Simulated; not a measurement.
# Collinear magnetic orders of GdMn2Si2, part 2 of 2

Wanted: the moments of GdMn2Si2 and the energy of each order that was tried.

Plane-wave spin-polarised DFT; first run at PBE with U = 6 eV on Gd f; each input names its own settings.

So far, largest site moment (μB): step 2 (run 1 (ferro +++)) 7.04; step 3 (run 2 (antiferro q=(0,1/2,0) +−−++−)) 7.08; step 4 (start 3: antiferro q=(1/2,1/2,1/2) +−+−+−) 7.08; step 5 (order 4, typed as antiferro q=(0,1/2,0) +−+−−+) 7.07.

In doubt: couplings from runs with rigid moments are approximate, which bears on exchange couplings and what follows from them.

### 6. Start 5: antiferro q=(0,1/2,0) +−+−+−

Level of this step: PBE with U = 6 eV on Gd f; plane-wave spin-polarised DFT, collinear, PAW, self-consistent single point; PAW set soft_1.

The cell is doubled to 10 atoms to hold this order.

Input file input.yaml:

```yaml
crystal:
  lattice:
    - [-1.961948, 1.961948, 5.040335]
    - [3.923896, -3.923896, 10.08067]
    - [1.961948, 1.961948, -5.040335]
  atoms:
    - { symbol: Gd, position: [0.0, 0.0, 0.0], spin: 7.0 }
    - { symbol: Gd, position: [0.0, 0.5, 0.0], spin: -7.0 }
    - { symbol: Mn, position: [0.75, 0.125, 0.5], spin: 3.5 }
    - { symbol: Mn, position: [0.75, 0.625, 0.5], spin: -3.5 }
    - { symbol: Mn, position: [0.25, 0.375, 0.5], spin: 3.5 }
    - { symbol: Mn, position: [0.25, 0.875, 0.5], spin: -3.5 }
    - { symbol: Si, position: [0.626712, 0.313356, 0.0] }
    - { symbol: Si, position: [0.626712, 0.813356, 0.0] }
    - { symbol: Si, position: [0.373288, 0.186644, 0.0] }
    - { symbol: Si, position: [0.373288, 0.686644, 0.0] }
magnetization:
  spin_polarized: true
kpoints:
  mp_grid: { grid: [12, 6, 12] }
hamiltonian:
  xc: pbe
  hubbard:
    sites: [{ species: Gd, l: f, u_eff: 6.0 }]
    projectors: ortho-atomic
  pseudopotentials: { kind: paw, paw: { folder: soft_1 } }
scf:
  occupations: { method: fermi_dirac, width: 0.05 }
  lower_state_search: "off"
checkpoint:
  write: ground.run
  compress: false
  write_wavefunctions: false
  write_every: 100000
```

Launch:

```
$ dft run input.yaml --threads 4 --pin off --max-ram 8192MiB --backend cpu --events-out ev --progress --plain --runs-dir out
```

Numbers of over 12 decimals in the logs are rounded to 6 here.

The program printed:

```text
[...]
Crystal: 10 atoms, lattice volume = 155.212 Å³
Basis set: ecut = 420 eV, 3065 PW (Γ), FFT grids on a1+a3, a2+2a3, a3
Bands: 84, of which v1, the nominal top of the filled ones, is band 56 counted from 1 (55 counted from 0)
Symmetry: 2 space group operations
[...]
k-points: 242 of 864 (time reversal used)
[...]
Free energy (F): -36809.125059 eV
[...]
Internal energy: -36809.069752 eV  (E = F + TS)
E sigma→0 (E₀):  -36809.097405 eV
Entropy (-TS):   -0.055308 eV (-5.531 meV/atom)
Fermi energy:    14.317942 eV
[...]
Occupation matrices written to <dir>
[key lines of the parts left out:]
SCF converged after 22 iterations
Magnetization: 0.0000 μB (56.0000 up, 56.0000 down)
```

Run time: 1.9 min. Hardware: 4 threads of Intel Xeon Platinum 8488C (Sapphire Rapids), shared host; peak memory 4.2 GiB; 7.6 min of CPU time.

The run ends antiferromagnetic, with moments up to 7.07 μB, 28.2 meV an atom above the first run in free energy.

### 7. Start 6: antiferro q=(0,0,1/2) +−+−−+

This order needs a doubled cell of 10 atoms.

This run holds the same structure in another cell (b 11.507 → 5.754 Å, c 5.754 → 11.507 Å).

input.yaml, the sections that differ from step 6:

```yaml
crystal:
  lattice:
    - [-1.961948, 1.961948, 5.040335]
    - [1.961948, -1.961948, 5.040335]
    - [3.923896, 3.923896, -10.08067]
  atoms:
    - { symbol: Gd, position: [0.0, 0.0, 0.0], spin: 7.0 }
    - { symbol: Gd, position: [0.0, 0.0, 0.5], spin: -7.0 }
    - { symbol: Mn, position: [0.75, 0.25, 0.25], spin: 3.5 }
    - { symbol: Mn, position: [0.75, 0.25, 0.75], spin: -3.5 }
    - { symbol: Mn, position: [0.25, 0.75, 0.25], spin: -3.5 }
    - { symbol: Mn, position: [0.25, 0.75, 0.75], spin: 3.5 }
    - { symbol: Si, position: [0.626712, 0.626712, 0.0] }
    - { symbol: Si, position: [0.626712, 0.626712, 0.5] }
    - { symbol: Si, position: [0.373288, 0.373288, 0.0] }
    - { symbol: Si, position: [0.373288, 0.373288, 0.5] }
kpoints:
  mp_grid: { grid: [12, 12, 6] }
# magnetization, hamiltonian, scf, checkpoint: as in step 6
```

The program printed:

```text
[...]
Crystal: 10 atoms, lattice volume = 155.212 Å³
Basis set: ecut = 420 eV, 3059 PW (Γ), FFT grids on a1+a2+a3, a2, −a1+a2
Bands: 84, of which v1, the nominal top of the filled ones, is band 56 counted from 1 (55 counted from 0)
Symmetry: 4 space group operations
[...]
k-points: 260 of 864
[...]
Starting moments: Σ|m| = 28 μB on 6 of 10 sites
[...]
Free energy (F): -36808.862046 eV
[...]
Internal energy: -36808.768372 eV  (E = F + TS)
E sigma→0 (E₀):  -36808.815209 eV
Entropy (-TS):   -0.093674 eV (-9.367 meV/atom)
Fermi energy:    14.240310 eV
[...]
Occupation matrices written to <dir>
[key lines of the parts left out:]
SCF converged after 20 iterations
Magnetization: 0.0000 μB (56.0000 up, 56.0000 down)
```

Run time: 77 s. Hardware: 4 threads; peak memory 4.6 GiB; 5 min of CPU time.

The run ends antiferromagnetic, with moments up to 7.08 μB, 54.5 meV an atom above the first run in free energy.

### 8. Energies of the orders

Lowest of the starts tried; no proof of the ground state. Ranking, by row:

```tsv
typed order	final state	order kept	energy over the lowest (meV an atom)	energy (meV a magnetic atom)	largest moment (μB)	net moment (μB a cell)	atoms
antiferro q=(1/2,1/2,1/2) +-+-+-	antiferromagnetic	yes	0	0	7.077	0	10
ferro +++	ferromagnetic	yes	8.442	14.07	7.038	10.44	5
antiferro q=(0,1/2,0) +--++-	antiferromagnetic	yes	35.25	58.75	7.076	0	10
antiferro q=(0,1/2,0) +-+--+	antiferromagnetic	yes	36.39	60.65	7.074	0	10
antiferro q=(0,1/2,0) +-+-+-	antiferromagnetic	yes	36.64	61.06	7.074	0	10
antiferro q=(0,0,1/2) +-+--+	antiferromagnetic	yes	62.94	104.9	7.077	0	10
```

### 9. Against a Heisenberg model

Couplings from a run on the lowest state (rigid moments), the nearest shells, then any above a tenth of the largest J:

```tsv
pair	distance (Å)	mean J (meV)	range within the shell (meV)
Mn–Mn	2.77	12.9	0
Gd–Mn	3.19	-1.11	1.3
Gd–Gd	3.92	0.0969	0
Mn–Mn	3.92	7.33	0.011
Mn–Mn	5.04	-0.639	0
Gd–Mn	5.06	-0.144	0.16
Gd–Gd	5.55	4.7e-4	0
Mn–Mn	5.55	0.206	0
Mn–Mn	5.75	1.86	0
```

With E = −Σ J e·e over ordered pairs, summed pair by pair out to 6.40 Å, the orders cost (meV a magnetic atom):

```tsv
typed order	self-consistent	from the couplings
antiferro q=(1/2,1/2,1/2) +-+-+-	0.0	0.0
ferro +++	14.1	9.2
antiferro q=(0,1/2,0) +--++-	58.8	53.7
antiferro q=(0,1/2,0) +-+--+	60.7	57.5
antiferro q=(0,1/2,0) +-+-+-	61.1	66.0
antiferro q=(0,0,1/2) +-+--+	104.9	88.1
```

### 10. Summary of results

```yaml
lowest_state_found: antiferromagnetic (typed antiferro q=(1/2,1/2,1/2) +−+−+−)
largest_site_moment_in_that_state: 7.08 μB
net_moment_a_cell_in_that_state: 0 μB
next_state: ferromagnetic, 14.1 meV a magnetic atom higher
```

**Reading.** Of the runs that finished, the antiferromagnetic state from the start «antiferro q=(1/2,1/2,1/2) +−+−+−» lies lowest, with moments up to 7.08 μB, 14 meV a magnetic atom below the next, a ferromagnetic state. A coupling run on the lowest state with moments reads a negative rotation (-22 meV a cell at q = (0.00, 0.00, 0.00) of its cell, a point of a coarse mesh), so another order, collinear or not, may lie lower; for orders in the ranking the self-consistent energies outweigh this reading. The couplings rank the orders as the self-consistent runs do; the largest miss is 16.8 meV, on an order at 105 meV.

**Limits.** Only free energies at a smearing of 0.05 eV are compared; with states at the Fermi level the differences shift at zero width. Only 6 distinct end states were reached, which is no proof of the ground state: further patterns and wavevectors are not in the ranking. The cell is a computed entry of a database, at its computed volume; whether it is the phase that this substance takes at low temperature was not checked, so the results belong to this structure alone. The program's own search for lower states was off in the run that this rests on. The 4f shell is half filled, so it carries no orbital moment to first order.

[Logs and program files are shortened in this print: banners, set-up blocks, solver, clock and traceback lines can be left out without a mark of their own.]

[Logs are printed without paths, hosts, clocks, repeated set-up lines and the standing remarks that a program may print on its own settings, such as how far it seeks lower states.]

[Hosts, paths, dates, database ids (printed as entryN), source tags and the programs' standing remarks are cut or masked in the printed files.]

[Where a cell is said to come from a database of computed structures, the database is the Materials Project.]
